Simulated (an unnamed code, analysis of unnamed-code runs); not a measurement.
# C_Si-V_C (Si site 2) axial in SiC (P6_3mc), charge +1

Aim: the structure, spin and electronic states of C_Si-V_C (Si site 2) axial in SiC (P6_3mc) with charge +1. The model is a cell of 256 host atoms with 1 site emptied and 1 C put on a site of the host.

Main program and level: unnamed code; plane-wave PAW DFT, LDA; relaxation and single points of a defect supercell at fixed charge in a uniform background.

## Step 1: Set-up

The cell holds 255 atoms: 127 Si and 128 C. Cell: a = 12.234 Å, b = 12.234 Å, c = 20.024 Å, α = 90.0°, β = 90.0°, γ = 120.0°. It derives from SiC (space group P6_3mc). Nearest the centre at fractional (0.333, 0.417, 0.672): C90 at 0.94 Å, Si104 at 2.36 Å, Si89 at 2.36 Å, Si168 at 2.36 Å, C108 at 2.36 Å, C93 at 2.36 Å, C172 at 2.36 Å, Si26 at 3.20 Å. The cell carries charge +1.

The host's dielectric constants go in as inputs: (7.04, 7.04, 7.36) for the electrons alone, (10.31, 10.31, 11.01) with the ions, computed on the host (DFPT, PBEsol, on the LDA cell), and a cell off the functional's own equilibrium shifts the ionic part.

The cell's shortest repeat is 12.2 Å.

Spin is on, and the cell's moment is fixed at 1 μB.

## Step 2: Geometry, LDA

Each atom starts 0.05 Å or so off its site in a random direction: a symmetric start keeps its symmetry, and would miss off-centre moves and Jahn–Teller distortions. Forces are taken at the zone centre alone. The cell holds 1 electron fewer than the neutral one, with a uniform background that keeps it neutral on the whole. The electron count is odd, so at least one spin is unpaired; this run locks the moment at 1 μB.

qp1_M1.relax_smeared/input.yaml

```yaml
crystal:
  lattice:
    - [3.05842839, 3.0e-08, 0.0]
    - [-1.52921422, 2.64867667, 0.0]
    - [0.0, 0.0, 10.01208817]
  atoms:
    - { symbol: Si, position: [0.0, 0.0, 0.49984744] }
    - { symbol: Si, position: [0.33333333, 0.66666667, 0.24990622] }
    - { symbol: Si, position: [0.66666667, 0.33333333, 0.74990622] }
    - { symbol: Si, position: [0.0, 0.0, 0.99984744] }
    - { symbol: C, position: [0.0, 0.0, 0.1873025] }
    - { symbol: C, position: [0.0, 0.0, 0.6873025] }
    - { symbol: C, position: [0.33333333, 0.66666667, 0.43794384] }
    - { symbol: C, position: [0.66666667, 0.33333333, 0.93794384] }
  supercell: [4, 4, 2]
  defects: [{ substitution: { at: 89, symbol: C } }, { vacancy: 94 }]
total_charge: 1
basis:
  ecutwfc: 420
  xc_grid: 2
hamiltonian:
  xc: lda
kpoints:
  mp_grid: { grid: [1, 1, 1] }
magnetization:
  spin_polarized: true
  initial_magnetization: 1
  spin_locking: { lock_magnetization: hard }
scf:
  occupations: { method: fermi_dirac, width: 0.01 }
  max_iter: 100
output:
  forces: true
  charged_corrections:
    epsilon: [7.04, 7.04, 7.36]
    static_epsilon: [10.31, 10.31, 11.01]
    defect_position: [0.333333, 0.416667, 0.671963]
relax:
  f_tol: 0.01
  max_steps: 80
  random_displacement: { amplitude: 0.05, seed: 1597 }
checkpoint:
  write: "../qp1_M1.relax_smeared.run"
  compress: false
  write_wavefunctions: true
  write_every: 100000
```

Command:

```sh
$ dft run input.yaml --threads 12 --pin off --max-ram 56524MiB --backend cuda --events-out ev --progress --plain --runs-dir out --max-vram 78GiB
```

Numbers of over 12 decimals in the logs are rounded to 6 here.

The program printed:

```text
[... repeated set-up lines and file paths are left out, and long positions are rounded to six places ...]
Engine: dft, aarch64-unknown-linux-gnu
Pseudopotentials: kind: paw
Pseudopotential: Si, paw, valence charge 4, recommended cutoff 420 eV (normal), Si.paw
Pseudopotential: C, paw, valence charge 4, recommended cutoff 420 eV (normal), C.paw
Functional definition: SPW92
  exchange = slater_x
  correlation = pw_c
[...]
Crystal: 255 atoms, lattice volume = 2595.386 Å³
Basis set: ecut = 420 eV, 50773 PW (Γ), exchange–correlation on 180×180×270 points (8 copies of the dense FFT grid, shifted against one another)
Bands: 765, of which v1, the nominal top of the filled ones, is band 510 counted from 1 (509 counted from 0)
Symmetry: 1 space group operations
k-points: 1
Non-local potential: Si, projectors of the file, l = 0: 2, l = 1: 2, l = 2: 2
Non-local potential: C, projectors of the file, l = 0: 2, l = 1: 2, l = 2: 1
PAW form: soft (Blöchl's): semilocal exchange-correlation on the pseudo side does not see the compensation charge
PAW frozen core: Si, regenerated for the run's functional, and the local potential with it (the file was generated under x = pbe(κ = 0.804, μ = 0.219515), c = pbe(β = 0.066725))
PAW frozen core: C, regenerated for the run's functional, and the local potential with it (the file was generated under x = pbe(κ = 0.804, μ = 0.219515), c = pbe(β = 0.066725))
PAW one-centre angular grid: Si, 110 points (default); XC on 64 Gauss nodes
PAW one-centre angular grid: C, 110 points (default); XC on 64 Gauss nodes
Initial density: superposition of atomic densities (chi_scale 0.1, normalization cell)
Starting moments: Σ|m| = 1 μB on 255 of 255 sites
Initial wavefunctions: pseudopotential atomic-orbital guess
[...]
Functional: x = slater, c = lda
SCF iter   1: F=—  HF=-108706.854595 eV  |F-HF|=—  |Δ(HF+E_count)|=         —  Δρ=7.90e-2 (↑7.88e-2 ↓7.90e-2)  dr2=7.84e2  dr2_m=1.56e-1  M=1.000 μB ∫|m|=1.024 μB  β_m=0.30  ethr=3.10e-3  ⟨swp⟩=5.0  Hψ=6298  notcnv=0  defer=450
preconditioner: auto → Resta (q_TF=auto, 2.335 Å⁻¹)  ε∞=4.2  [insulator: Δε(μ)=1.081 eV  Ē_g=12.931 eV  σ=0.010 eV  W_gap=1.00  n_scr=548 (ndim 8)  ℏωp=23.3 eV  f_vac=0.000  D(μ)=0.00/eV (n_scr^D=0)  ε∞_Penn≈4.2]
spin=Collinear: Resta preconditioning applied to the charge; magnetization (m = ρ↑ − ρ↓) channel mixes plain (no charge-response kernel on spin).
SCF iter   2: F=—  HF=-108533.679817 eV  |F-HF|=—  |Δ(HF+E_count)|=    1.73e2  Δρ=4.31e-2 (↑4.31e-2 ↓4.31e-2)  dr2=2.32e2  dr2_m=9.88e-2  M=1.000 μB ∫|m|=1.021 μB  β_m=0.47  ethr=3.10e-3  ⟨swp⟩=3.0  Hψ=2797  notcnv=0  defer=499
[...]
SCF iter  10: F=-108459.323607 eV  HF=-108459.323607 eV  |F-HF|=6.59e-8  |Δ(HF+E_count)|=   1.58e-7  Δρ=1.33e-6 (↑1.14e-6 ↓1.33e-6)  dr2=1.50e-7  dr2_m=1.12e-8  M=1.000 μB ∫|m|=1.090 μB  ethr=2.45e-10  ⟨swp⟩=3.0  Hψ=2881  notcnv=0
SCF 1 converged in 10 iterations: F = -108459.323607 eV  dr2 = 1.50e-7
  greatest PAW one-centre occupation: 0.672 electrons in one spin orbital (limit 2), on the C atom at site 89 (counted from 0), in its partial waves of l = 0
relax step   1: F+E_penalty+E_count = -108459.32360728 eV  Δ(F+E_penalty+E_count) = +0.000e0 eV  max|allowed force component| = 3.639e0 eV/Å  Δτ_max = 0.0000 Å  (10 SCF iters, dr2 threshold 2.50e-6 eV, accepted)
[...]
Starting moments: Σ|m| = 1 μB on 255 of 255 sites; this step starts from the density that it was given
[...]
iter 1 solved again at ethr=1.76e-4 eV; its pass at ethr=3.10e-3 eV (dr2=1.79e0 eV) is discarded
SCF iter   1: F=—  HF=-108466.583176 eV  |F-HF|=—  |Δ(HF+E_count)|=         —  Δρ=4.07e-3 (↑4.07e-3 ↓3.69e-3)  dr2=1.81e0  dr2_m=5.18e-2  M=1.000 μB ∫|m|=1.089 μB  β_m=0.30  ethr=1.76e-4  ⟨swp⟩=1.0  Hψ=6430  notcnv=0  defer=455
[...]
SCF 2 converged in 6 iterations: F = -108466.031375 eV  dr2 = 9.14e-6
[...]
SCF 3 converged in 6 iterations: F = -108469.557733 eV  dr2 = 8.03e-6
[...]
SCF 4 converged in 6 iterations: F = -108469.734197 eV  dr2 = 1.62e-6
[...]
SCF 5 converged in 6 iterations: F = -108469.732372 eV  dr2 = 1.43e-7
[...]
SCF 6 converged in 7 iterations: F = -108469.744187 eV  dr2 = 4.62e-9
[...]
SCF 7 converged in 6 iterations: F = -108469.744607 eV  dr2 = 3.51e-9
[...]
SCF 8 converged in 2 iterations: F = -108469.744607 eV  dr2 = 2.03e-9
[...]
SCF converged after 2 iterations
[...]
- { symbol: C, position: [0.833150, 0.166678, 0.219058] }
    - { symbol: C, position: [0.916554, 0.083387, 0.468977] }
    - { symbol: Si, position: [0.749825, 0.000202, 0.750004] }
    - { symbol: Si, position: [0.833453, 0.166831, 0.624710] }
    - { symbol: Si, position: [0.916342, 0.083290, 0.875262] }
    - { symbol: Si, position: [0.749922, 9.984130784777053e-5, 1.000169] }
    - { symbol: C, position: [0.749893, 0.000133, 0.593654] }
    - { symbol: C, position: [0.749943, 7.74510466748351e-5, 0.843713] }
    - { symbol: C, position: [0.833612, 0.166912, 0.719031] }
    - { symbol: C, position: [0.916604, 0.083398, 0.969163] }
    - { symbol: Si, position: [0.749930, 0.250043, 0.249913] }
    - { symbol: Si, position: [0.833280, 0.416742, 0.125115] }
    - { symbol: Si, position: [0.916545, 0.333378, 0.374778] }
    - { symbol: Si, position: [0.749924, 0.250033, 0.499654] }
    - { symbol: C, position: [0.749958, 0.250100, 0.093802] }
    - { symbol: C, position: [0.749938, 0.250060, 0.343713] }
    - { symbol: C, position: [0.833304, 0.416790, 0.219198] }
    - { symbol: C, position: [0.916553, 0.333369, 0.468977] }
    - { symbol: Si, position: [0.749822, 0.249834, 0.750004] }
    - { symbol: Si, position: [0.833088, 0.416361, 0.624521] }
    - { symbol: Si, position: [0.916339, 0.333255, 0.875262] }
    - { symbol: Si, position: [0.749921, 0.250026, 1.000169] }
    - { symbol: C, position: [0.749890, 0.249964, 0.593653] }
    - { symbol: C, position: [0.749940, 0.250068, 0.843713] }
    - { symbol: C, position: [0.833160, 0.416506, 0.718832] }
    - { symbol: C, position: [0.916603, 0.333410, 0.969163] }
    - { symbol: Si, position: [0.750013, 0.500150, 0.250021] }
    - { symbol: Si, position: [0.833360, 0.666782, 0.125096] }
    - { symbol: Si, position: [0.916596, 0.583374, 0.375195] }
    - { symbol: Si, position: [0.749317, 0.499777, 0.499876] }
    - { symbol: C, position: [0.750025, 0.500125, 0.093795] }
    - { symbol: C, position: [0.749966, 0.500163, 0.343932] }
    - { symbol: C, position: [0.833360, 0.666783, 0.219188] }
    - { symbol: C, position: [0.916516, 0.583213, 0.469590] }
    - { symbol: Si, position: [0.749723, 0.500658, 0.749967] }
    - { symbol: Si, position: [0.832260, 0.666233, 0.624726] }
    - { symbol: Si, position: [0.916610, 0.583407, 0.874929] }
    - { symbol: Si, position: [0.750065, 0.500006, 1.000169] }
    - { symbol: C, position: [0.746744, 0.499549, 0.593937] }
    - { symbol: C, position: [0.749476, 0.499862, 0.843575] }
    - { symbol: C, position: [0.832920, 0.666566, 0.718936] }
    - { symbol: C, position: [0.916583, 0.583348, 0.968905] }
    - { symbol: Si, position: [0.750013, 0.750070, 0.250023] }
    - { symbol: Si, position: [0.833280, 0.916742, 0.125115] }
    - { symbol: Si, position: [0.916597, 0.833425, 0.375195] }
    - { symbol: Si, position: [0.749319, 0.749744, 0.499876] }
    - { symbol: C, position: [0.750024, 0.750105, 0.093795] }
    - { symbol: C, position: [0.749967, 0.750012, 0.343933] }
    - { symbol: C, position: [0.833303, 0.916720, 0.219197] }
    - { symbol: C, position: [0.916519, 0.833510, 0.469591] }
    - { symbol: Si, position: [0.749724, 0.749273, 0.749967] }
    - { symbol: Si, position: [0.833092, 0.916934, 0.624518] }
    - { symbol: Si, position: [0.916609, 0.833404, 0.874932] }
    - { symbol: Si, position: [0.750064, 0.750264, 1.000169] }
    - { symbol: C, position: [0.746746, 0.747399, 0.593936] }
    - { symbol: C, position: [0.749477, 0.749818, 0.843576] }
    - { symbol: C, position: [0.833156, 0.916861, 0.718832] }
    - { symbol: C, position: [0.916582, 0.833437, 0.968907] }
```

Run time: 21 s. Hardware: 1 × NVIDIA GB200 with 12 threads of Arm Neoverse V2, shared host; peak memory 3.2 GiB; 62 s of CPU time.

The steps of the relaxation:

```csv
step,energy less that of the first step (eV),largest force component (eV/Å)
1,0.0000,3.6392
2,-6.7078,2.4736
3,-10.2341,1.2521
4,-10.4106,0.3113
5,-10.4088,0.2538
6,-10.4206,0.0602
7,-10.4210,0.0035
8,-10.4210,0.0035
```

Relaxation step 5 was tried and not accepted.

The atoms that moved most (Å, from the sites as typed, ahead of the random displacement):

```csv
atom,dx,dy,dz,length
C90,0.000,0.000,-0.490,0.490
C108,0.195,-0.113,0.001,0.226
C172,-0.195,-0.113,0.001,0.226
C93,0.000,0.226,0.001,0.226
Si169,-0.048,-0.054,-0.017,0.074
Si105,0.048,-0.054,-0.016,0.074
Si10,0.023,0.068,-0.016,0.074
Si153,-0.071,-0.014,-0.016,0.074
```

The largest force component ends at 0.0035 eV/Å, within the tolerance of 0.01 eV/Å. The energy fell by 10.42 eV, counted from the randomly displaced start.

Neighbours of the ideal centre at the end:

```csv
atom,distance (Å)
C90,1.431
C93,2.197
C172,2.197
C108,2.198
Si168,2.404
Si89,2.405
Si104,2.405
Si74,3.136
Si153,3.136
Si10,3.137
Si169,3.138
Si26,3.139
Si105,3.139
C158,3.160
C79,3.160
C15,3.161
```

Among the atoms that came to bonding distance: C93–C90 1.55 Å (from 1.87); C108–C90 1.55 Å (from 1.87); C172–C90 1.55 Å (from 1.87).

## Step 3: Levels and charges at this geometry

Defect states can disperse in a cell of this size, so the energy is taken again at a 2×2×2 shifted mesh, on the relaxed structure. This run also reports how far each state near the gap is spread, and the spin density at the nuclei.

The sampling is now a 2×2×2 shifted mesh.

qp1_M1.point/input.yaml

```yaml
crystal:
  checkpoint: "../qp1_M1.relax_smeared.run"
  host: checkpoint
total_charge: 1
basis:
  ecutwfc: 420
  xc_grid: 2
hamiltonian:
  xc: lda
kpoints:
  mp_grid: { grid: [2, 2, 2], shift: [0.5, 0.5, 0.5] }
magnetization:
  spin_polarized: true
  initial_magnetization: 1
  spin_locking: { lock_magnetization: hard }
scf:
  occupations: { method: fermi_dirac, width: 0.01 }
  max_iter: 100
output:
  forces: true
  eigenvalues: true
  charged_corrections:
    epsilon: [7.04, 7.04, 7.36]
    static_epsilon: [10.31, 10.31, 11.01]
    defect_position: [0.333333, 0.416667, 0.671963]
  eigenstates: { localisation: true }
  populations: true
  efg: {}
  band_densities: [{ bands: [v1, v1] }, { bands: [c1, c1] }]
  write_density: true
  write_potential: true
  volumetric_format: npy
checkpoint:
  write: "../qp1_M1.point.run"
  compress: false
  write_wavefunctions: false
  write_every: 100000
```

The program printed:

```text
Warning: at least one further symmetry operation maps every atom of the structure, as the run holds it, onto an atom to within 2.93e-5 (fractional), and is not used: no operation is sought that the at [...]
crystal.checkpoint: the structure is that of <dir>, a `relax` run, at its step 8: its result, under lda at a charge of 1 e; 255 atoms read, 1 with a starting moment; this run starts in the magnetic or [...]
[...]
Crystal: 255 atoms, lattice volume = 2595.386 Å³
Basis set: ecut = 420 eV, 50773 PW (Γ), exchange–correlation on 180×180×270 points (8 copies of the dense FFT grid, shifted against one another)
[...]
SCF iter   1: F=—  HF=-108717.760190 eV  |F-HF|=—  |Δ(HF+E_count)|=         —  Δρ=7.79e-2 (↑7.79e-2 ↓7.79e-2)  dr2=7.61e2  dr2_m=1.24e-1  M=1.000 μB ∫|m|=1.078 μB  β_m=0.30  ethr=3.10e-3  ⟨swp⟩=6.0  H [...]
[...]
SCF iter   2: F=—  HF=-108549.476637 eV  |F-HF|=—  |Δ(HF+E_count)|=    1.68e2  Δρ=4.25e-2 (↑4.24e-2 ↓4.25e-2)  dr2=2.25e2  dr2_m=6.43e-2  M=1.000 μB ∫|m|=1.084 μB  β_m=0.47  ethr=3.10e-3  ⟨swp⟩=3.0  H [...]
[...]
SCF 1 converged in 11 iterations: F = -108477.593930 eV  dr2 = 5.61e-9
[...]
SCF converged after 11 iterations
[...]
spilling = 0.009727 (of n_electrons = 1019.000000)
--- Band densities, each state counted as filled ---
[...]
```

The job ended after 54 s (1 × NVIDIA GB200 with 12 threads; peak memory 9.4 GiB; 8.2 min of CPU time).

Under LDA at a 2×2×2 shifted mesh the largest force component on this structure is 0.21 eV/Å, so it isn't at rest in these settings.

States next to the filling edge at the first k-point, on the run's own zero (eigenstates.tsv). The participation number counts the atoms that a state is spread over, of 255; bands count from 0.

```csv
spin,band,energy (eV),occupation,participation,largest share on,share
down,503,9.111,1.00,151.7,C117,0.02
down,504,9.118,1.00,145.3,C102,0.01
down,505,9.156,1.00,160.1,C39,0.01
down,506,9.166,1.00,159.8,C72,0.02
down,507,9.268,1.00,174.0,C197,0.01
down,508,9.332,1.00,131.4,C246,0.01
down,509,11.338,0.00,9.2,C90,0.31
down,510,11.368,0.00,10.6,Si89,0.20
down,511,11.526,0.00,10.8,Si104,0.24
down,512,12.245,0.00,189.8,Si250,0.01
down,513,12.287,0.00,221.3,Si59,0.01
up,504,9.115,1.00,143.4,C102,0.01
up,505,9.154,1.00,161.0,C39,0.01
up,506,9.163,1.00,158.9,C72,0.02
up,507,9.263,1.00,171.6,C197,0.01
up,508,9.331,1.00,130.6,C246,0.01
up,509,10.892,1.00,8.0,C90,0.33
up,510,11.354,0.00,10.5,Si89,0.20
up,511,11.513,0.00,10.8,Si104,0.24
up,512,12.233,0.00,189.6,Si250,0.01
up,513,12.278,0.00,225.5,Si59,0.01
up,514,12.378,0.00,206.4,Si249,0.01
```

Under LDA at the first k-point of a 2×2×2 shifted mesh, the highest filled state is spin up, spread over 8 of 255 atoms, and the lowest empty one, 0.45 eV above it, is spin down, spread over 9 of 255 atoms.

The largest moments in the atoms' spheres: C90 0.21, C40 0.01, C8 0.01, C167 0.01, Si163 0.01, Si84 0.01 μB.

Isotropic hyperfine couplings from the contact spin densities (Fermi contact term with core polarisation, no dipolar part), the largest:

```csv
atom,isotope,distance from the centre (Å),contact spin density (e/Å³),A (MHz)
Si163,29Si,3.89,0.458,-60.3
Si84,29Si,3.89,0.457,-60.2
Si99,29Si,3.89,0.451,-59.4
C90,13C,1.43,0.194,32.3
C8,13C,5.37,0.103,17.2
C167,13C,5.37,0.103,17.2
C40,13C,5.37,0.103,17.1
C108,13C,2.20,-0.0823,-13.7
C172,13C,2.20,-0.0814,-13.6
C93,13C,2.20,-0.0814,-13.6
```

From the caveats of place-levels on the LDA run of this state at a 2×2×2 shifted mesh, each cut to its opening words:

- charge +1 (1 μB): it set out from the moments of a save, which an earlier run chose

## Step 4: Results

| Property | Result |
| --- | --- |
| charge | +1 |
| total moment | 1.00 μB, locked in the input |
| energy gained in the first finished relaxation of this state as set up | 10.42 eV, from the randomly displaced start |
| largest displacement from the ideal sites | 0.49 Å |
| atoms nearest to the centre | C 1.43, C 2.20, C 2.20, C 2.20, Si 2.40, Si 2.40, Si 2.41 Å |
| highest filled state at the first k-point | spin up, spread over 8 of 255 atoms |
| lowest empty state at the first k-point | 0.45 eV above it, spin down, spread over 9 of 255 atoms |

In words: At charge +1 the cell relaxes by 10.42 eV from its start (a figure that depends in part on that start) in its first finished relaxation; after the last one (LDA) atoms stand up to 0.49 Å from the ideal sites; at the first k-point the highest filled state is spread over 8 of 255 atoms and the lowest empty one lies 0.45 eV above it. place-levels (LDA) holds charge +1 at 1 μB. The energy fell by 10.421 eV from the randomly displaced start; against the sites as typed, C90 ends farthest off, by 0.49 Å. Against a neutral run at the same places, place-levels reads the difference in charge as narrow (1.58 Å where it is widest against the cell, wide from 1.84 Å); the carrier so read can be that of either run. Keep in mind: LDA makes the gap too small and tends to spread out bound carriers; force components of up to 0.21 eV/Å remain in a run at the final settings.

[Logs are printed without paths, hosts, clocks, repeated set-up lines and the standing remarks that a program may print on its own settings, such as how far it seeks lower states.]

[Hosts, paths, dates, database ids (printed as entryN), source tags and the programs' standing remarks are cut or masked in the printed files.]

[A defect's name tells the site on which it was built; relaxed atoms can leave that site.]

[For some hosts the program warned that the k-mesh of the response run may be too coarse for force constants and the static dielectric constant; such warnings are not shown here.]
